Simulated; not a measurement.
# Charge state −1 of Cs_Na in Na2MoO4 (Fd-3m), part 2 of 2

Wanted: the geometry of Cs_Na at charge −1 in Na2MoO4 (Fd-3m), and the states that it brings. We take a cell of 56 host atoms with 1 Na taken out and 1 Cs put in.

Plane-wave PAW DFT, PBEsol; relaxation and single points of a defect supercell at fixed charge in a uniform background.

So far: The starting structure; Geometry, PBEsol; Geometry; Single point on the relaxed structure.

### Step 4. Single point on the relaxed structure (continued)

Valence density in the ac plane at fractional y = 0.625, through the centre, with atoms of Na and Cs and O within 0.45 Å of it. It is the smooth field of the valence electrons, not physical close to the nuclei.

Ten steps, logarithmic in the rise over the least value, from '_' (0 e/Å³) to '@' (15 e/Å³), each cell a mean:
```
------::..__..::--====--..____..::--::..______..::
==****==::..::==========::....--++**==::______..::
++##%%**--..::==--..--==--..::++##%%**--..____..::
++####++::..::====::--==--..::++####**--..______::
--====--..__::--======--::....--==++==::..______..
........____..::------::..____..::::::::::....____
____..::..______........__________....::------::..
__::**##++..__..::::::..____________..::==****==::
..++@@@@##::__::==++++--..__________..--++####++::
..==%%@@##::..--**####++::____________::++####++::
__..==++--....--**%%##++::..__________..--====--..
____......____::==++++--::........______........__
__..::::::..__..::::::::::::------::______::::..__
..--++**++::..______......--++****==....--####++..
..==####**==..__________..--**####++::..**@@@@##::
..==**##**==::..________..::++##**==::..++%%@@**..
..::==++==--::........____..--====::..__::==++::__
__..::::::::::::--==--::____........______......__
________....::==**##**--..__..----..____..::--::..
____________::==##%%##==....==####==....--++**++::
..__________..--**##**--....##@@@@**..::++####**--
..____________..--==--::__..++%%%%++....==**##**--
....____________........____..====::__..::==++==::
::....________..::::::..________....____....::::::
```
Columns run along a (9.1 Å), rows up along c (9.1 Å). Atoms in or near the plane, at fractional coordinates: Na at (0.12, 0.62), Na at (0.63, 0.13), Cs at (0.37, 0.87), Na at (0.87, 0.37), O at (0.38, 0.57), O at (0.88, 0.12), O at (0.07, 0.88), O at (0.62, 0.38), O at (0.13, 0.37), O at (0.68, 0.87), O at (0.37, 0.18), O at (0.87, 0.63).

### Step 5. A variation

A result that moves with a numerical setting isn't converged in it, so settings are changed against the first run's last step.

Input file qm1_M1.try0/input.yaml:

```yaml
crystal:
  lattice:
    - [9.08573038, 0.0, 0.0]
    - [0.0, 9.08573038, 0.0]
    - [0.0, 0.0, 9.08573038]
  atoms:
    - { symbol: Na, position: [0.12818695, 0.12499403, 0.12121423] }
    - { symbol: Na, position: [0.12007077, 0.62714711, 0.62007454] }
[... 1 atom line left out ...]
    - { symbol: Na, position: [0.62928367, 0.62282316, 0.12928055] }
[... 1 atom line left out ...]
    - { symbol: Na, position: [0.11977502, 0.88016483, 0.87210549] }
    - { symbol: Na, position: [0.62959683, 0.36974774, 0.87732466] }
[... 1 atom line left out ...]
    - { symbol: Na, position: [0.3773108, 0.36974888, 0.12963027] }
[... 4 atom lines left out ...]
    - { symbol: Cs, position: [0.37465957, 0.62482893, 0.87460905] }
[... 10 atom lines left out ...]
    - { symbol: O, position: [0.37302076, 0.32161268, 0.87303613] }
[... 4 atom lines left out ...]
    - { symbol: O, position: [0.37724123, 0.62274687, 0.57202995] }
[... 3 atom lines left out ...]
    - { symbol: O, position: [0.07202697, 0.62274372, 0.87725161] }
[... 9 atom lines left out ...]
    - { symbol: O, position: [0.67729128, 0.6272565, 0.87208016] }
[... 5 atom lines left out ...]
    - { symbol: O, position: [0.37642153, 0.92817512, 0.87643319] }
[... 3 atom lines left out ...]
    - { symbol: O, position: [0.37206807, 0.6272812, 0.17725328] }
[... 1 atom line left out ...]
    - { symbol: O, position: [0.86907082, 0.64089572, 0.6252245] }
  host:
    repeats: [1, 1, 1]
    atoms:
      - { symbol: Na, position: [0.125, 0.125, 0.125] }
      - { symbol: Na, position: [0.125, 0.625, 0.625] }
      # ... 54 more atoms of the perfect host
total_charge: -1
basis:
  ecutwfc: 420
  xc_grid: 2
hamiltonian:
  xc: pbesol
kpoints:
  mp_grid: { grid: [1, 1, 1], shift: [0.0, 0.0, 0.0] }
magnetization:
  spin_polarized: true
  initial_magnetization: 1
  spin_locking: { lock_magnetization: hard }
scf:
  occupations: { method: fermi_dirac, width: 0.01 }
  max_iter: 100
output:
  forces: true
  eigenvalues: true
  charged_corrections:
    epsilon: 2.94
    static_epsilon: 6.43
    defect_position: [0.375, 0.625, 0.875]
```

Command:

```bash
> dft run input.yaml --threads 4 --pin off --max-ram 7536MiB --backend cpu --events-out ev --progress --plain --runs-dir out
```

Elapsed: 37 s, on 4 threads of Arm Neoverse N1, shared host; peak memory 1.5 GiB.

The change under test: kpoints.mp_grid.shift = [0.0, 0.0, 0.0] (was [0.25, 0.25, 0.25]). Keys that steer the run, such as step limits, occupations and the start, can differ too, as the input shows.

The energy moves by 0.169 eV against the sound run on this structure.

From the caveats of place-levels on the PBEsol run of this state at a 2×2×2 shifted mesh, each cut to its opening words:

- charge −1 (1 μB): it parts from the run at its places by a charge that spreads by about 3.4 Å along one vector (1.6 Å or more is wide), by its potential at epsilon 2.94, taken [...]
- charge −1 (1 μB): a band-filling correction moves a carrier to the host's band edge, which changes its energy by -0.154 eV
- charge −1 (1 μB): its alignment with the host at atomic sites is doubtful: the mean over the far sites moves by -0.1160 eV from their farther parts to their nearer, more than [...]

The largest force, 0.14 eV/Å, shows that the atoms would still move at this level, mesh and basis.

### Step 6. What came out

```
charge                                                                 : −1
total moment                                                           : 1.00 μB, locked in the input
energy gained in the first finished relaxation of this state as set up : 3.95 eV, from the randomly displaced start
largest displacement from the ideal sites                              : 0.40 Å
neighbours of Cs14                                                     : O 2.75, O 2.75, O 2.75, O 2.75, O 2.76, O 2.76 Å
move of Cs14 off its site                                              : 0.00 Å
states at the filling edge                                             : filled in part
```

At charge −1 the cell relaxes by 3.95 eV from its start (a figure that depends in part on that start) in its first finished relaxation; after the last one (PBEsol) atoms stand up to 0.40 Å from the ideal sites. place-levels (PBEsol) holds charge −1 at 1 μB, and puts (0/−1) at 4.49 eV (with band filling) above the valence top, with a gap of 4.45 eV. The energy fell by 3.946 eV from the randomly displaced start; against the sites as typed, O25 ends farthest off, by 0.40 Å, once the mean shift is taken out. Against a neutral run at the same places, place-levels reads the difference in charge as wide (3.41 Å where it is widest against the cell, wide from 1.57 Å); the carrier so read can be that of either run. Under PBEsol at a 2×2×2 shifted mesh, some levels at the filling edge are filled in part, under a smearing of 0.01 eV. Under PBEsol at a 2×2×2 shifted mesh, the place-levels run that reads this state adds a band-filling term of -0.15 eV, which it does where it finds carriers beyond a band edge of the host. Under PBEsol the spin or a carrier reads as spread out; as far as it is, those hyperfine couplings shrink as the cell grows and aren't those of a centre alone. Fixed occupations did not converge here, and a width of 0.01 eV did. Limits: PBEsol makes the gap too small and tends to spread out bound carriers; spin–orbit coupling, which can matter with heavy atoms, is left out.

[Logs are printed without paths, hosts, clocks, repeated set-up lines and the standing remarks that a program may print on its own settings, such as how far it seeks lower states.]

[Hosts, paths, dates, database ids (printed as entryN), source tags and the programs' standing remarks are cut or masked in the printed files.]

[A defect's name tells the site on which it was built; relaxed atoms can leave that site.]

[For some hosts the program warned that the k-mesh of the response run may be too coarse for force constants and the static dielectric constant; such warnings are not shown here.]
